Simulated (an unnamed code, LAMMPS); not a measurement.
# Structural relaxation of ionic liquid EMIM+ TFSI- with water on MgO(100), from a frame at 350 K (162 atoms)

Aim: bring ionic liquid EMIM+ TFSI- with water on MgO(100), from a frame at 350 K (162 atoms) to a nearby minimum of the energy and see what moves.

Calculated with the unnamed code; Kohn-Sham DFT, RPBE+D4, PAW (set soft_2), plane waves.

## (1) The starting structure

The cell holds 162 atoms: 24 Mg, 40 O, 24 C, 9 N, 41 H, 6 S and 18 F. Cell: a = 8.420 Å, b = 8.420 Å, c = 26.488 Å, α = 90.0°, β = 90.0°, γ = 90.0°. It derives from MgO (MgO(100), 3 layers, 2 x 2 surface cells, a = 4.21 A). 3 EMIM+, 3 TFSI-, 4 H2O placed at random, at 1.48 g/cm³, on a fixed slab of MgO(100), 3 layers, 2 x 2 surface cells, a = 4.21 Å, filling the gap to the slab's periodic image; overlaps pushed apart, then 10 ps at 700 K with MMFF94 bonds, angles, torsions, charges and radii (Halgren, J. Comput. Chem. 17, 490 (1996)) in harmonic and 12-6 forms; SPC/E water (Berendsen, Grigera and Straatsma, J. Phys. Chem. 91, 6269 (1987)); UFF radii (Rappe et al., J. Am. Chem. Soc. 114, 10024 (1992)) and scaled formal charges on the fixed solid; charges of ions scaled by 0.8. Snapshot after 30 ps at 350 K and fixed volume. Regions: solid, 48 atoms (24 Mg and 24 O); liquid, 114 atoms (24 C, 9 N, 41 H, 6 S, 16 O and 18 F).

Before any run, some limits are plain. The network of contacts between molecules at the start is that of the classical potential that made the cell. Sampling is at Γ alone, for a cell whose shortest periodic width is 8 Å.

## (2) Making the structure

A classical potential supplies the starting structure, since it reaches far longer times than DFT.

This step: classical MD, MMFF94 bonds, angles, torsions, charges and radii (Halgren, J. Comput. Chem. 17, 490 (1996)) in harmonic and 12-6 forms; SPC/E water (Berendsen, Grigera and Straatsma, J. Phys. Chem. 91, 6269 (1987)); UFF radii (Rappe et al., J. Am. Chem. Soc. 114, 10024 (1992)) and scaled formal charges on the fixed solid; charges of ions scaled by 0.8 (LAMMPS 22 Jul 2025 - Update 4).

Contents of in.lmp:

```
# ionic liquid EMIM+ TFSI- with water on MgO(100)
units real
atom_style full
boundary p p p
bond_style harmonic
angle_style harmonic
dihedral_style opls
improper_style harmonic
special_bonds lj 0 0 0.5 coul 0 0 0.75
read_data data.lmp
group solid id <= 48
group liq subtract all solid
fix hold solid setforce 0 0 0
neigh_modify exclude group solid solid
neigh_modify delay 0 every 1 check yes one 4000
comm_modify cutoff 12.0
timestep 0.5
thermo_style custom step time temp pe press density
compute tl liq temp
thermo_modify temp tl
thermo_modify norm yes
# push overlapping molecules apart
pair_style soft 2.6
pair_coeff * * 0.0
variable a equal ramp(1,60)
fix ad all adapt 1 pair soft a * * v_a
velocity liq create 700 261896 mom yes dist gaussian
fix lim liq nve/limit 0.03
fix lan liq langevin 700 700 50 261897 zero yes
thermo 1000
run 3000 post no
unfix ad
pair_style lj/cut/coul/long 7.6
pair_modify mix arithmetic
# [... 32 lines left out ...]
compute msd liq msd com yes
thermo 7500
fix md liq nvt temp 350 350 100
run 30000 post no
print "== T350: mean square displacement over the hold $(c_msd[4]:%.2f) A^2"
unfix md
uncompute msd
write_dump all custom T350.dump id type xs ys zs modify sort id
```

The run is started by

```bash
> lmp -in in.lmp -log none -nocite
```

Numbers of over 12 decimals in the logs are rounded to 6 here.

Log:

```text
LAMMPS (22 Jul 2025 - Update 4)
Reading data file ...
  orthogonal box = (0 0 0) to (8.42 8.42 26.48848)
  162 atoms
  orthogonal box = (0 0 0) to (8.42 8.42 26.48848)
  107 bonds
  178 angles
  159 dihedrals
  15 impropers
WARNING: Temperature for thermo pressure is not for group all
WARNING: Bond/angle/dihedral extent > half of periodic box length
   Step          Time           Temp          PotEng         Press         Density
         0   0              700            0.56544284    -6702.5768      1.9570481
      1000   500            660.80357      1.7637371      9357.1842      1.9570481
      2000   1000           665.83139      1.6686843      14520.519      1.9570481
      3000   1500           588.72687      1.5963313      14779.615      1.9570481
WARNING: Bond/angle/dihedral extent > half of periodic box length
[... 40 lines left out ...]
   Step          Time           Temp          PotEng         Press         Density
[... 4 lines left out ...]
WARNING: Bond/angle/dihedral extent > half of periodic box length
WARNING: Neighbor exclusions used with KSpace solver may give inconsistent Coulombic energies
WARNING: Bond/angle/dihedral extent > half of periodic box length
   Step          Time           Temp          PotEng         Press         Density
[... 2 lines left out ...]
     30000   29000          323.70208     -18.533888      249.08511      1.9570481
     37500   36500          379.16417     -18.697901      4245.4376      1.9570481
     45000   44000          358.38796     -18.522052      8317.9012      1.9570481
     47000   46000          312.1664      -18.536497      4356.9655      1.9570481
WARNING: Bond/angle/dihedral extent > half of periodic box length
== T350: mean square displacement over the hold 12.99 A^2
```

The input also reads data.lmp (atoms, bonds and types; not printed here).

## (3) Single point at the start

The forces at the start show how far the geometry lies from a minimum of this functional.

Contents of input.yaml:

```yaml
crystal:
  lattice:
    - [8.42, 0.0, 0.0]
    - [0.0, 8.42, 0.0]
    - [0.0, 0.0, 26.48848]
  atoms:
    - { symbol: Mg, position: [0.0, 0.0, 0.0] }
    - { symbol: O, position: [0.25, 0.0, 0.0] }
    - { symbol: Mg, position: [0.0, 0.25, 0.07947] }
    - { symbol: O, position: [0.25, 0.25, 0.07947] }
    - { symbol: Mg, position: [0.25, 0.0, 0.07947] }
    - { symbol: O, position: [0.0, 0.0, 0.07947] }
    - { symbol: Mg, position: [0.25, 0.25, 0.0] }
    - { symbol: O, position: [0.0, 0.25, 0.0] }
    - { symbol: Mg, position: [0.0, 0.0, 0.15894] }
    - { symbol: O, position: [0.25, 0.0, 0.15894] }
    - { symbol: Mg, position: [0.25, 0.25, 0.15894] }
    - { symbol: O, position: [0.0, 0.25, 0.15894] }
    - { symbol: Mg, position: [0.0, 0.5, 0.0] }
    - { symbol: O, position: [0.25, 0.5, 0.0] }
    - { symbol: Mg, position: [0.0, 0.75, 0.07947] }
    - { symbol: O, position: [0.25, 0.75, 0.07947] }
    - { symbol: Mg, position: [0.25, 0.5, 0.07947] }
    - { symbol: O, position: [0.0, 0.5, 0.07947] }
    - { symbol: Mg, position: [0.25, 0.75, 0.0] }
    - { symbol: O, position: [0.0, 0.75, 0.0] }
    - { symbol: Mg, position: [0.0, 0.5, 0.15894] }
    - { symbol: O, position: [0.25, 0.5, 0.15894] }
    - { symbol: Mg, position: [0.25, 0.75, 0.15894] }
    - { symbol: O, position: [0.0, 0.75, 0.15894] }
    - { symbol: Mg, position: [0.5, 0.0, 0.0] }
    - { symbol: O, position: [0.75, 0.0, 0.0] }
    - { symbol: Mg, position: [0.5, 0.25, 0.07947] }
    - { symbol: O, position: [0.75, 0.25, 0.07947] }
    - { symbol: Mg, position: [0.75, 0.0, 0.07947] }
    - { symbol: O, position: [0.5, 0.0, 0.07947] }
    - { symbol: Mg, position: [0.75, 0.25, 0.0] }
    - { symbol: O, position: [0.5, 0.25, 0.0] }
    [... 124 atom lines left out ...]
    - { symbol: O, position: [0.78147, 0.28856, 0.25262] }
    - { symbol: H, position: [0.75655, 0.24783, 0.28718] }
    - { symbol: H, position: [0.84706, 0.38718, 0.25539] }
    - { symbol: O, position: [0.90547, 0.58224, 0.2499] }
    - { symbol: H, position: [0.81318, 0.587, 0.22618] }
    - { symbol: H, position: [0.91163, 0.68344, 0.26956] }
kpoints:
  mp_grid: { grid: [1, 1, 1] }
hamiltonian:
  xc: rpbe
  dispersion: d4
scf:
  occupations: { method: fixed }
output:
  forces: true
  stress: true
  populations: intrinsic
  dos:
    method: { smearing: { sigma: 0.15 } }
    de: 0.1
    projected:
      site_lists:
        C: [C]
        F: [F]
        H: [H]
        Mg: [Mg]
        "N": ["N"]
        solid: [0, 1, 2, 3, 4, 5, 6, 7, 8, 9, 10, 11, 12, 13, 14, 15, 16, 17, 18, 19, 20, 21, 22, 23, 24, 25, 26, 27, 28, 29, 30, 31, 32, 33, 34, 35, 36, 37, 38, 39, 40, 41, 42, 43, 44, 45, 46, 47]
  eigenvalues: true
```

The run is started by

```bash
> dft run input.yaml --threads 4 --pin off --max-ram 8192MiB --backend cpu --events-out ev --progress --plain --runs-dir out
```

Log:

```text
Engine: dft, x86_64-unknown-linux-gnu
Pseudopotentials: kind: paw
Pseudopotential: Mg, paw, valence charge 10, recommended cutoff 420 eV (normal), Mg.paw
Pseudopotential: O, paw, valence charge 6, recommended cutoff 420 eV (normal), O.paw
Pseudopotential: C, paw, valence charge 4, recommended cutoff 420 eV (normal), C.paw
Pseudopotential: N, paw, valence charge 5, recommended cutoff 420 eV (normal), N.paw
Pseudopotential: H, paw, valence charge 1, recommended cutoff 420 eV (normal), H.paw
Pseudopotential: S, paw, valence charge 6, recommended cutoff 420 eV (normal), S.paw
Pseudopotential: F, paw, valence charge 7, recommended cutoff 420 eV (normal), F.paw
[... 5 lines on functional and potentials left out ...]
Crystal: 162 atoms, lattice volume = 1877.938 Å³
Basis set: ecut = 420 eV, 36669 PW (Γ), exchange–correlation on 120×120×360 points (8 copies of the dense FFT grid, shifted against one another)
Bands: 574, of which v1, the nominal top of the filled ones, is band 412 counted from 1 (411 counted from 0)
Symmetry: 1 space group operations
Space group: P1 (ITA 1), of the structure as read, at distance tolerance 1.2e-4 Å
k-points: 1
[... 21 lines on functional and potentials left out ...]
Initial density: superposition of atomic densities (neutral atoms: chi_scale 0, normalization atom), corrected by the library's trained network
Initial wavefunctions: pseudopotential atomic-orbital guess
Functional: x = rpbe, c = pbe(β = 0.066725)
SCF iter   1: F=—  HF=-99275.652406 eV  |F-HF|=—  |Δ(HF+E_count)|=         —  Δρ=7.33e-3  dr2=1.51e0  ethr=1.77e-3  ⟨swp⟩=4.0  Hψ=2094  notcnv=0  defer=160
preconditioner: auto → Resta (q_TF=auto, 2.378 Å⁻¹)  ε∞=2.8  [insulator: Δε(μ)=3.519 eV  Ē_g=15.579 eV  n_scr=432 (ndim 8)  ℏωp=20.9 eV  f_vac=0.259  ε∞_Penn≈2.8]
SCF iter   2: F=—  HF=-99275.256003 eV  |F-HF|=—  |Δ(HF+E_count)|=   3.96e-1  Δρ=3.61e-3  dr2=3.49e-1  ethr=1.83e-4  ⟨swp⟩=2.0  Hψ=727  notcnv=0  defer=160
SCF iter   3: F=—  HF=-99275.195295 eV  |F-HF|=—  |Δ(HF+E_count)|=   6.07e-2  Δρ=1.60e-3  dr2=9.71e-2  ethr=4.24e-5  ⟨swp⟩=3.0  Hψ=710  notcnv=0  defer=160
SCF iter   4: F=—  HF=-99275.165067 eV  |F-HF|=—  |Δ(HF+E_count)|=   3.02e-2  Δρ=6.03e-4  dr2=1.11e-2  ethr=1.18e-5  ⟨swp⟩=2.0  Hψ=964  notcnv=0  defer=159
SCF iter   5: F=—  HF=-99275.162480 eV  |F-HF|=—  |Δ(HF+E_count)|=   2.59e-3  Δρ=4.65e-4  dr2=4.10e-3  ethr=1.35e-6  ⟨swp⟩=2.0  Hψ=735  notcnv=0  defer=160
SCF iter   6: F=—  HF=-99275.161637 eV  |F-HF|=—  |Δ(HF+E_count)|=   8.43e-4  Δρ=1.51e-4  dr2=4.54e-4  ethr=4.98e-7  ⟨swp⟩=2.0  Hψ=717  notcnv=0  defer=159
SCF iter   7: F=—  HF=-99275.161582 eV  |F-HF|=—  |Δ(HF+E_count)|=   5.49e-5  Δρ=5.61e-5  dr2=6.70e-5  ethr=5.51e-8  ⟨swp⟩=2.0  Hψ=711  notcnv=0  defer=158
SCF iter   8: F=—  HF=-99275.151743 eV  |F-HF|=—  |Δ(HF+E_count)|=   9.84e-3  Δρ=3.22e-5  dr2=1.73e-5  ethr=8.13e-9  ⟨swp⟩=2.0  Hψ=986  notcnv=0  defer=159
SCF iter   9: F=—  HF=-99275.151747 eV  |F-HF|=—  |Δ(HF+E_count)|=   4.21e-6  Δρ=1.09e-5  dr2=2.14e-6  ethr=2.10e-9  ⟨swp⟩=2.0  Hψ=715  notcnv=0  defer=159
SCF iter  10: F=—  HF=-99275.151748 eV  |F-HF|=—  |Δ(HF+E_count)|=   9.50e-7  Δρ=6.30e-6  dr2=6.69e-7  ethr=2.60e-10  ⟨swp⟩=2.0  Hψ=715  notcnv=0  defer=159
SCF iter  11: F=-99275.151748 eV  HF=-99275.151748 eV  |F-HF|=2.88e-8  |Δ(HF+E_count)|=   7.71e-8  Δρ=1.72e-6  dr2=5.97e-8  ethr=1.21e-11  ⟨swp⟩=18.0  Hψ=4163  notcnv=0
SCF 1 converged in 11 iterations: F = -99275.151748 eV  dr2 = 5.97e-8
  greatest PAW one-centre occupation: 1.000 electrons in one spin orbital (limit 2), on the Mg atom at site 14 (counted from 0), in its partial waves of l = 0
SCF converged after 11 iterations
Free energy (F): -99275.151748 eV
Harris-Foulkes:  -99275.151748 eV  (|F-HF|=2.88e-8)
Internal energy: -99275.151748 eV  (E = F + TS)
E sigma→0 (E₀):  -99275.151748 eV
Fermi energy:    3.288227 eV
--- Per-component energies (eV) ---
  E_band       = -12248.149961
  E_kinetic    = 17306.998602
  E_local      = -227743.102791  (includes V_loc(G=0)·N_el)
  E_nonlocal   = 6729.409940
  E_hartree    = 102375.090845
  E_xc         = -7807.863041
  E_vxc        = -9689.769011  (∫ρ·V_xc dr)
  E_paw        = -24304.465950  (= ΣΔE_a)
  E_vpaw       = -3601.947668  (= ΣTr[D̂ρ^β])
  E_aug_tail   = 0.080685  (compensation charges beyond the density's cutoff)
  E_ewald      = 34204.106525
  E_disp       = -32.807366  (pairwise vdW)
  E_core_change = -2.599196  (= ΣΔE_core)
  E_smearing   = -0.000000  (= −TS)
  E_closure    = -0.000000  (closes the sum)
  Σ components = -99275.151748   (vs F -99275.151748, Δ=0.00e0)
--- Forces (eV/Å), atoms counted from 1 ---
  atom   1  Mg    -0.06888597    -0.06986482     0.24925839
  atom   2  O     -0.02085232     0.05138128    -0.47899384
  atom   3  Mg     0.00909164    -0.02765904     0.02954784
  atom   4  O      0.00750767     0.05587728     0.02136454
  atom   5  Mg    -0.01748012     0.00145683    -0.05419475
  atom   6  O      0.00440407     0.02518783     0.06887846
  atom   7  Mg    -0.00172897    -0.09188541     0.38349788
  atom   8  O      0.04212136     0.05683328    -0.56938555
  atom   9  Mg     0.45842005    -0.08541430    -0.06928494
  atom  10  O      0.18756014    -0.06885313     0.57473320
  atom  11  Mg    -0.01500196    -0.16926668    -0.56294660
  atom  12  O      0.19932063     0.18983196     0.23059234
  atom  13  Mg    -0.10284246     0.06740092     0.32078912
  atom  14  O      0.00290413    -0.04970898    -0.66353048
[...]
atom 161  H      0.38678260    -0.13960906     0.32357335
  atom 162  H     -0.24248248    -0.94397309    -0.92532226
  max |Σ_I F_I| component: 1.58e-4 eV/Å
--- Stress (GPa, compression-positive) ---
        0.477978       0.290601      -0.622731
        0.290600       0.771438       0.109298
       -0.622730       0.109298       3.200761
  P = ⅓ Tr σ = 1.4834 GPa (14.834 kbar)
--- Band table (eV) ---
  k-point 0: bands = ["-69.9430", "-69.8986", "-69.8874", "-69.8056", [... 558 levels ...], "13.4907", "13.5743", "13.5754", "13.6421", "13.6706", "13.7126", "13.7790", "13.7968", "13.8562", "13.8862", "13.9015", "13.9416"]
--- intrinsic populations: 162 sites ---
  site symbol       q [e]
     0     Mg      8.4411
     1      O      7.5456
     2     Mg      8.4727
[...]
161      H      0.6022
  spilling = 0.000000 (of n_electrons = 824.000000)
```

It took 29 s on 4 threads of Intel Xeon Platinum 8559C (Emerald Rapids), shared host; peak memory 3.1 GiB; 1.8 min of CPU time.

Reading the cycles: dr2 is the Hartree energy of the density residual (eV), the measure of convergence; HF is the Harris–Foulkes estimate of the energy, which meets the free energy F at convergence.

The run gave:

| Item | Value |
| --- | --- |
| free energy | -99275.1517 eV |
| free energy per atom | -612.8096 eV/atom |
| SCF cycles | 11 |
| pressure | 1.483 GPa |
| r.m.s. force component | 0.9524 eV/Å |
| longest force | 5.902 eV/Å |
| Fermi energy | 3.288 eV |
| gap (highest filled to lowest empty level) | 2.15 eV |

The r.m.s. force component of 0.95 eV/Å and the pressure of 1.5 GPa set the starting point.

Neighbours are counted within 1.21 Å (H-O), 1.34 Å (H-C), 2.42 Å (O-Mg), 1.88 Å (O-S), 1.85 Å (C-C), 1.62 Å (C-F), 1.79 Å (C-N), 2.21 Å (C-S), 2.02 Å (N-S), cutoffs set anew for this text.

Length of the force by element and coordination:

```csv
element,coordination,atoms,mean length of the force (eV/Å),spread,least,most
C,all,24,2.58,1.06,0.877,5.90
C,3,9,2.88,1.33,0.877,5.90
C,4,15,2.40,0.816,0.986,4.07
F,all,18,1.21,0.809,0.370,3.41
H,all,41,0.989,0.505,0.196,2.39
Mg,all,24,0.352,0.241,0.0213,0.957
Mg,5,16,0.472,0.201,0.266,0.957
Mg,6,8,0.111,0.0849,0.0213,0.247
N,all,9,2.17,0.503,1.26,2.94
N,2,3,2.09,0.688,1.26,2.94
N,3,6,2.21,0.372,1.75,2.90
O,all,40,0.728,0.640,0.0603,3.29
O,1,12,1.42,0.704,0.552,3.29
O,2,4,0.712,0.260,0.394,1.08
O,5,16,0.519,0.200,0.144,0.883
O,6,8,0.112,0.0391,0.0603,0.178
S,all,6,3.59,0.469,2.70,4.02
```

(Continued in part 2 of 3.)

[Logs are printed without paths, hosts, clocks, repeated set-up lines and the standing remarks that a program may print on its own settings, such as how far it seeks lower states.]

[Hosts, paths, dates, database ids (printed as entryN), source tags and the programs' standing remarks are cut or masked in the printed files.]

[The MMFF94 radii named for the starting cell were scaled by 0.96; in molecules described by MMFF94, hydrogen bound to N, O or S took a small fixed 12-6 site in their place.]
